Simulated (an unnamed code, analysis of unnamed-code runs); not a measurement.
# MgH2 (P4_2/mnm): V_H, q = 0

How does the lattice of MgH2 (P4_2/mnm) respond to V_H at charge 0, and which states lie at the filling edge? The model is a cell of 96 host atoms with 1 H taken out.

Calculated with the unnamed code; plane-wave PAW DFT, PBEsol; relaxation and single points of a defect supercell.

## 1. The structure

The cell holds 95 atoms: 32 Mg and 63 H. Its edges and angles: a = 10.787 Å, b = 10.787 Å, c = 12.663 Å, α = 54.1°, β = 54.1°, γ = 71.9°. It derives from MgH2 (space group P4_2/mnm). Nearest the centre at fractional (0.473, 0.277, 0.625): Mg60 at 1.93 Å, Mg16 at 1.95 Å, Mg86 at 1.95 Å, H23 at 2.48 Å, H21 at 2.74 Å, H92 at 2.74 Å, H18 at 2.74 Å, H76 at 2.74 Å.

Known beforehand: the electronic dielectric constant, (4.16, 4.16, 4.21), and the static one, (11.89, 11.89, 8.50), from a response run on this crystal (DFPT, PBEsol) at that run's own cell.

The cell's shortest repeat is 10.8 Å.

The run is spin-polarised, with the moment locked to 1 μB.

## 2. Relaxing the atoms, PBEsol

Each atom starts 0.05 Å or so off its site in a random direction: a symmetric start keeps its symmetry, and would miss off-centre moves and Jahn–Teller distortions. Forces are taken at the zone centre alone. The electron count is odd, so at least one spin is unpaired; this run locks the moment at 1 μB.

q0_M1.relax_smeared/input.yaml

```yaml
crystal:
  lattice:
    - [0.0, 4.47718515, 3.0077407]
    - [4.47718515, 0.0, 3.0077407]
    - [4.47718515, 4.47718515, 0.0]
  atoms:
    - { symbol: Mg, position: [0.25, 0.25, 0.25] }
    - { symbol: Mg, position: [0.75, 0.75, 0.75] }
    - { symbol: Mg, position: [0.0, 0.0, 0.0] }
    - { symbol: Mg, position: [0.5, 0.5, 0.5] }
    - { symbol: H, position: [0.0, 0.0, 0.69554375] }
    - { symbol: H, position: [0.5, 0.5, 0.19554375] }
    - { symbol: H, position: [0.44554375, 0.05445625, 0.75] }
    - { symbol: H, position: [0.94554375, 0.55445625, 0.25] }
    - { symbol: H, position: [0.0, 0.0, 0.30445625] }
    - { symbol: H, position: [0.5, 0.5, 0.80445625] }
    - { symbol: H, position: [0.05445625, 0.44554375, 0.75] }
    - { symbol: H, position: [0.55445625, 0.94554375, 0.25] }
  supercell: [2, 2, 2]
  defects: [{ vacancy: 19 }]
basis:
  ecutwfc: 420
  xc_grid: 2
hamiltonian:
  xc: pbesol
kpoints:
  mp_grid: { grid: [1, 1, 1] }
magnetization:
  spin_polarized: true
  initial_magnetization: 1
  spin_locking: { lock_magnetization: hard }
scf:
  occupations: { method: fermi_dirac, width: 0.01 }
  max_iter: 60
output:
  forces: true
  charged_corrections: { epsilon: [4.16, 4.16, 4.21], static_epsilon: [11.89, 11.89, 8.5] }
relax:
  f_tol: 0.01
  max_steps: 80
  random_displacement: { amplitude: 0.05, seed: 7 }
checkpoint:
  write: "../q0_M1.relax_smeared.run"
  compress: false
  write_wavefunctions: true
  write_every: 100000
```

On the command line:

```
dft run input.yaml --threads 4 --pin off --max-ram 7536MiB --backend cpu --events-out ev --progress --plain --runs-dir out
```

Numbers of over 12 decimals in the logs are rounded to 6 here.

The log of the run:

```text
[... repeated set-up lines and file paths are left out, and long positions are rounded to six places ...]
Engine: dft, x86_64-unknown-linux-gnu
Pseudopotentials: kind: paw
Pseudopotential: Mg, paw, valence charge 10, recommended cutoff 420 eV (normal), Mg.paw
Pseudopotential: H, paw, valence charge 1, recommended cutoff 420 eV (normal), H.paw
Functional definition: PBEsol
  exchange = pbesol_x
  correlation = pbesol_c
Crystal: 95 atoms, lattice volume = 964.652 Å³
Basis set: ecut = 420 eV, 18765 PW (Γ), exchange–correlation on 150×150×180 points (8 copies of the dense FFT grid, shifted against one another)
Bands: 287, of which v1, the nominal top of the filled ones, is band 192 counted from 1 (191 counted from 0)
Symmetry: 1 space group operations
k-points: 1
Non-local potential: Mg, projectors of the file, l = 0: 3, l = 1: 2, l = 2: 1
Non-local potential: H, projectors of the file, l = 0: 2, l = 1: 1
PAW form: soft (Blöchl's): semilocal exchange-correlation on the pseudo side does not see the compensation charge
PAW frozen core: Mg, regenerated for the run's functional, and the local potential with it (the file was generated under x = pbe(κ = 0.804, μ = 0.219515), c = pbe(β = 0.066725))
PAW one-centre angular grid: Mg, 110 points (default); XC on 64 Gauss nodes
PAW one-centre angular grid: H, 110 points (default); XC on 64 Gauss nodes
Initial density: superposition of atomic densities (chi_scale 0.1, normalization cell, long waves kept (reshape's long-wave potential 0.02 eV rms))
Starting moments: Σ|m| = 1 μB on 95 of 95 sites
Initial wavefunctions: pseudopotential atomic-orbital guess
Functional: x = pbesol(κ = 0.804, μ = 0.123457), c = pbesol(β = 0.046)
SCF iter   1: F=—  HF=-62206.953761 eV  |F-HF|=—  |Δ(HF+E_count)|=         —  Δρ=3.94e-2 (↑3.93e-2 ↓3.94e-2)  dr2=5.38e1  dr2_m=4.47e-2  M=1.000 μB ∫|m|=1.028 μB  β_m=0.30  ethr=3.10e-3  ⟨swp⟩=5.0  Hψ=2352  notcnv=0  defer=118
preconditioner: auto → Resta (q_TF=auto, 2.339 Å⁻¹)  ε∞=2.6  [insulator: Δε(μ)=0.768 eV  Ē_g=10.515 eV  σ=0.010 eV  W_gap=1.00  n_scr=200 (ndim 8)  ℏωp=13.5 eV  f_vac=0.000  D(μ)=0.00/eV (n_scr^D=0)  ε∞_Penn≈2.6]
spin=Collinear: Resta preconditioning applied to the charge; magnetization (m = ρ↑ − ρ↓) channel mixes plain (no charge-response kernel on spin).
SCF iter   2: F=—  HF=-62196.371596 eV  |F-HF|=—  |Δ(HF+E_count)|=    1.06e1  Δρ=2.65e-2 (↑2.63e-2 ↓2.65e-2)  dr2=2.56e1  dr2_m=2.66e-2  M=1.000 μB ∫|m|=1.026 μB  β_m=0.63  ethr=3.10e-3  ⟨swp⟩=2.0  Hψ=671  notcnv=0  defer=180
SCF iter   3: F=—  HF=-62187.084157 eV  |F-HF|=—  |Δ(HF+E_count)|=    9.29e0  Δρ=2.58e-3 (↑2.58e-3 ↓2.52e-3)  dr2=1.37e-1  dr2_m=5.73e-4  M=1.000 μB ∫|m|=1.048 μB  β_m=0.69  ethr=3.10e-3  ⟨swp⟩=2.5  Hψ=533  notcnv=0  defer=180
SCF iter   4: F=—  HF=-62187.131170 eV  |F-HF|=—  |Δ(HF+E_count)|=   4.70e-2  Δρ=9.34e-4 (↑9.34e-4 ↓9.12e-4)  dr2=1.43e-2  dr2_m=4.38e-5  M=1.000 μB ∫|m|=1.053 μB  β_m=0.80  ethr=3.57e-5  ⟨swp⟩=3.5  Hψ=993  notcnv=0  defer=180
SCF iter   5: F=—  HF=-62187.141913 eV  |F-HF|=—  |Δ(HF+E_count)|=   1.07e-2  Δρ=7.37e-5 (↑7.30e-5 ↓7.37e-5)  dr2=1.47e-4  dr2_m=4.33e-7  M=1.000 μB ∫|m|=1.055 μB  β_m=0.90  ethr=3.74e-6  ⟨swp⟩=2.0  Hψ=532  notcnv=0  defer=180
SCF iter   6: F=—  HF=-62187.141943 eV  |F-HF|=—  |Δ(HF+E_count)|=   2.96e-5  Δρ=1.52e-5 (↑1.47e-5 ↓1.52e-5)  dr2=1.05e-5  dr2_m=9.59e-8  M=1.000 μB ∫|m|=1.055 μB  β_m=0.95  ethr=3.83e-8  ⟨swp⟩=2.0  Hψ=680  notcnv=0  defer=180
SCF iter   7: F=-62187.141950 eV  HF=-62187.141950 eV  |F-HF|=9.08e-8  |Δ(HF+E_count)|=   7.49e-6  Δρ=3.26e-6 (↑3.12e-6 ↓3.26e-6)  dr2=6.61e-7  dr2_m=3.08e-9  M=1.000 μB ∫|m|=1.055 μB  ethr=6.53e-10  ⟨swp⟩=4.0  Hψ=1431  notcnv=0
SCF 1 converged in 7 iterations: F = -62187.141950 eV  dr2 = 6.61e-7
  greatest PAW one-centre occupation: 1.000 electrons in one spin orbital (limit 2), on the Mg atom at site 24 (counted from 0), in its partial waves of l = 0
relax step   1: F+E_penalty+E_count = -62187.14194998 eV  Δ(F+E_penalty+E_count) = +0.000e0 eV  max|allowed force component| = 6.375e-1 eV/Å  Δτ_max = 0.0000 Å  (7 SCF iters, dr2 threshold 2.50e-6 eV, accepted)
[... the SCF cycles and remarks between the steps are left out from here to the last step ...]
relax step   2: F+E_penalty+E_count = -62187.48644439 eV  Δ(F+E_penalty+E_count) = -3.445e-1 eV  max|allowed force component| = 3.917e-1 eV/Å  Δτ_max = 0.1185 Å  (5 SCF iters, dr2 threshold 2.54e-5 eV, accepted)
relax step   3: F+E_penalty+E_count = -62187.73426242 eV  Δ(F+E_penalty+E_count) = -2.478e-1 eV  max|allowed force component| = 1.531e-2 eV/Å  Δτ_max = 0.0802 Å  (5 SCF iters, dr2 threshold 9.59e-6 eV, accepted)
relax step   4: F+E_penalty+E_count = -62187.73426258 eV  Δ(F+E_penalty+E_count) = -1.682e-7 eV  max|allowed force component| = 1.543e-2 eV/Å  Δτ_max = 0.0000 Å  (3 SCF iters, accepted)
SCF iter   1: F=—  HF=-62187.735644 eV  |F-HF|=—  |Δ(HF+E_count)|=         —  Δρ=2.27e-4 (↑2.27e-4 ↓2.25e-4)  dr2=1.45e-3  dr2_m=1.16e-6  M=1.000 μB ∫|m|=1.055 μB  β_m=0.30  ethr=5.23e-6  ⟨swp⟩=6.0  Hψ=1353  notcnv=0  defer=180
SCF iter   2: F=—  HF=-62187.735467 eV  |F-HF|=—  |Δ(HF+E_count)|=   1.77e-4  Δρ=1.61e-4 (↑1.61e-4 ↓1.61e-4)  dr2=7.55e-4  dr2_m=6.48e-7  M=1.000 μB ∫|m|=1.055 μB  β_m=0.65  ethr=3.79e-7  ⟨swp⟩=1.0  Hψ=662  notcnv=0  defer=180
SCF iter   3: F=—  HF=-62187.735270 eV  |F-HF|=—  |Δ(HF+E_count)|=   1.97e-4  Δρ=9.43e-6 (↑9.29e-6 ↓9.43e-6)  dr2=3.20e-6  dr2_m=1.62e-8  M=1.000 μB ∫|m|=1.055 μB  β_m=0.81  ethr=1.97e-7  ⟨swp⟩=2.0  Hψ=616  notcnv=0  defer=180
SCF iter   4: F=—  HF=-62187.735184 eV  |F-HF|=—  |Δ(HF+E_count)|=   8.54e-5  Δρ=2.52e-6 (↑2.52e-6 ↓2.21e-6)  dr2=2.22e-7  dr2_m=2.05e-9  M=1.000 μB ∫|m|=1.055 μB  β_m=0.91  ethr=8.34e-10  ⟨swp⟩=2.0  Hψ=713  notcnv=0  defer=180
SCF iter   5: F=-62187.735184 eV  HF=-62187.735184 eV  |F-HF|=2.04e-9  |Δ(HF+E_count)|=   5.39e-8  Δρ=3.41e-7 (↑3.41e-7 ↓3.37e-7)  dr2=4.08e-9  dr2_m=2.94e-11  M=1.000 μB ∫|m|=1.055 μB  ethr=2.61e-11  ⟨swp⟩=3.0  Hψ=1348  notcnv=0
SCF 5 converged in 5 iterations: F = -62187.735184 eV  dr2 = 4.08e-9
relax step   5: F+E_penalty+E_count = -62187.73518422 eV  Δ(F+E_penalty+E_count) = -9.216e-4 eV  max|allowed force component| = 1.263e-3 eV/Å  Δτ_max = 0.0095 Å  (5 SCF iters, accepted)
NSCF: frozen V_eff on 1 k-points
the band table was solved once a step of the walk had ended and its energy, with any forces and stress, was formed, with the checks that follow a solve (2407 applications of the Hamiltonian). They found nothing against the state; [...]
SCF converged after 5 iterations
Magnetization: 1.0000 μB (192.0000 up, 191.0000 down)
Absolute magnetization: 1.0542 μB (∫|ρ↑−ρ↓|, with the PAW one-centre terms)
Spin contamination: 0.0022 ħ² per cell (⟨S²⟩ above its minimum at these occupations)
Per-site moments (μB) at R_I (Å): [(0.000914727, 0.795413), (0.00035502, 0.792783), (0.000105679, 0.796102), [... 92 left out ...]
Free energy (F): -62187.735184 eV
Harris-Foulkes:  -62187.735184 eV  (|F-HF|=2.04e-9)
Internal energy: -62187.735184 eV  (E = F + TS)
E sigma→0 (E₀):  -62187.735184 eV
Fermi energy:    4.677700 (↑ 4.889337, ↓ 3.553549) eV
--- Per-component energies (eV) ---
  E_band       = -11937.307899
  E_kinetic    = 3295.645802
  E_local      = -54982.529417  (includes V_loc(G=0)·N_el)
  E_nonlocal   = 3153.660081
  E_hartree    = 19703.753958
  E_xc         = -1485.417677
  E_vxc        = -1930.584764  (∫ρ·V_xc dr)
  E_paw        = -9021.908920  (= ΣΔE_a)
  E_vpaw       = -880.927082  (= ΣTr[D̂ρ^β])
  E_aug_tail   = -0.080992  (compensation charges beyond the density's cutoff)
  E_ewald      = -22852.741612
  E_core_change = 1.883593  (= ΣΔE_core)
  E_smearing   = -0.000000  (= −TS)
  E_closure    = 0.000000  (closes the sum)
  Σ components = -62187.735184   (vs F -62187.735184, Δ=0.00e0)
--- Forces (eV/Å), atoms counted from 1 ---
  atom   1  Mg     0.00024005     0.00032651    -0.00037889
  atom   2  Mg    -0.00029103    -0.00076846    -0.00002907
  [... 13 atoms left out ...]
  atom  16  Mg     0.00017712     0.00039657    -0.00109871
  [... 1 atom left out ...]
  atom  18  H      0.00029602     0.00053867     0.00022292
  [... 2 atoms left out ...]
  atom  21  H     -0.00073231    -0.00004929    -0.00047894
  [... 1 atom left out ...]
  atom  23  H     -0.00031147     0.00126342     0.00011304
  [... 33 atoms left out ...]
  atom  57  H      0.00010879    -0.00046285     0.00008638
  [... 2 atoms left out ...]
  atom  60  Mg     0.00007167    -0.00024673     0.00021152
  [... 4 atoms left out ...]
  atom  65  H      0.00018364    -0.00004147     0.00010618
  [... 2 atoms left out ...]
  atom  68  H     -0.00010990    -0.00001194     0.00019215
  [... 7 atoms left out ...]
  atom  76  H      0.00028303    -0.00018810    -0.00019992
  [... 9 atoms left out ...]
  atom  86  Mg    -0.00021397     0.00025075     0.00109404
  [... 9 atoms left out ...]
  max |Σ_I F_I| component: 3.10e-5 eV/Å
--- Band table (eV) ---
  k-point 0 ↑: bands = ["-71.3838", "-71.3413", "-71.3402", "-71.2862", [... 279 left out ...] "12.5403", "12.7964", "13.0315", "13.0560"]
  k-point 0 ↓: bands = ["-71.3653", "-71.3230", "-71.3220", "-71.2831", [... 279 left out ...] "12.6735", "12.8416", "13.0532", "13.0810"]
--- Relaxed structure (5 steps of the walk, 5 accepted, 0 SCFs on fresh bases) ---
  F+E_penalty+E_count = -62187.73518422 eV   max|allowed force component| = 1.263e-3 eV/Å
  atoms:
    - { symbol: Mg, position: [0.124533, 0.124957, 0.125742] }
    - { symbol: Mg, position: [0.375448, 0.374501, 0.376011] }
    [... 13 atoms left out ...]
    - { symbol: Mg, position: [0.248311, 0.248863, 0.751463] }
    [... 1 atom left out ...]
    - { symbol: H, position: [0.251067, 0.247676, 0.598609] }
    [... 2 atoms left out ...]
    - { symbol: H, position: [0.251045, 0.247804, 0.902708] }
    [... 1 atom left out ...]
    - { symbol: H, position: [0.279215, 0.470729, 0.625010] }
    [... 33 atoms left out ...]
    - { symbol: H, position: [0.747448, 0.251961, 0.402665] }
    [... 2 atoms left out ...]
    - { symbol: Mg, position: [0.622921, 0.126980, 0.625153] }
    [... 4 atoms left out ...]
    - { symbol: H, position: [0.747499, 0.251925, 0.598102] }
    [... 2 atoms left out ...]
    - { symbol: H, position: [0.497917, 0.002521, 0.652125] }
    [... 7 atoms left out ...]
    - { symbol: H, position: [0.502309, 0.498808, 0.347452] }
    [... 9 atoms left out ...]
    - { symbol: Mg, position: [0.501080, 0.501672, 0.498696] }
    [... 9 atoms left out ...]
```

The job ended after 37 s (4 threads of Intel Xeon Platinum 8259CL at 2.50GHz (Skylake/Cascade Lake), shared host; peak memory 2 GiB).

Step by step:

| step | energy less that of the first step (eV) | largest force component (eV/Å) |
| --- | --- | --- |
| 1 | 0.0000 | 0.6375 |
| 2 | -0.3445 | 0.3917 |
| 3 | -0.5923 | 0.0153 |
| 4 | -0.5923 | 0.0154 |
| 5 | -0.5932 | 0.0013 |

The atoms that moved most (Å, from the sites as typed, ahead of the random displacement, the mean shift of all atoms taken out):

| atom | dx | dy | dz | length |
| --- | --- | --- | --- | --- |
| H23 | -0.022 | 0.020 | 0.000 | 0.030 |
| H76 | -0.017 | 0.020 | 0.007 | 0.028 |
| H18 | -0.017 | 0.020 | -0.007 | 0.027 |
| H21 | -0.019 | 0.016 | -0.007 | 0.026 |
| H92 | -0.019 | 0.016 | 0.007 | 0.026 |
| H68 | 0.018 | -0.017 | 0.003 | 0.025 |
| H57 | 0.018 | -0.016 | -0.003 | 0.024 |
| H65 | 0.016 | -0.017 | -0.003 | 0.024 |

The largest force component ends at 0.0013 eV/Å, within the tolerance of 0.01 eV/Å. The energy fell by 0.59 eV, counted from the randomly displaced start.

The atoms nearest to the centre after the run:

| atom | distance (Å) |
| --- | --- |
| Mg60 | 1.902 |
| Mg86 | 1.963 |
| Mg16 | 1.963 |
| H23 | 2.451 |
| H57 | 2.718 |
| H68 | 2.718 |
| H65 | 2.719 |
| H64 | 2.720 |
| H76 | 2.732 |
| H18 | 2.733 |
| H21 | 2.734 |
| H92 | 2.734 |

[end of part 1 of 2]

[Logs are printed without paths, hosts, clocks, repeated set-up lines and the standing remarks that a program may print on its own settings, such as how far it seeks lower states.]

[Hosts, paths, dates, database ids (printed as entryN), source tags and the programs' standing remarks are cut or masked in the printed files.]

[A defect's name tells the site on which it was built; relaxed atoms can leave that site.]

[For some hosts the program warned that the k-mesh of the response run may be too coarse for force constants and the static dielectric constant; such warnings are not shown here.]
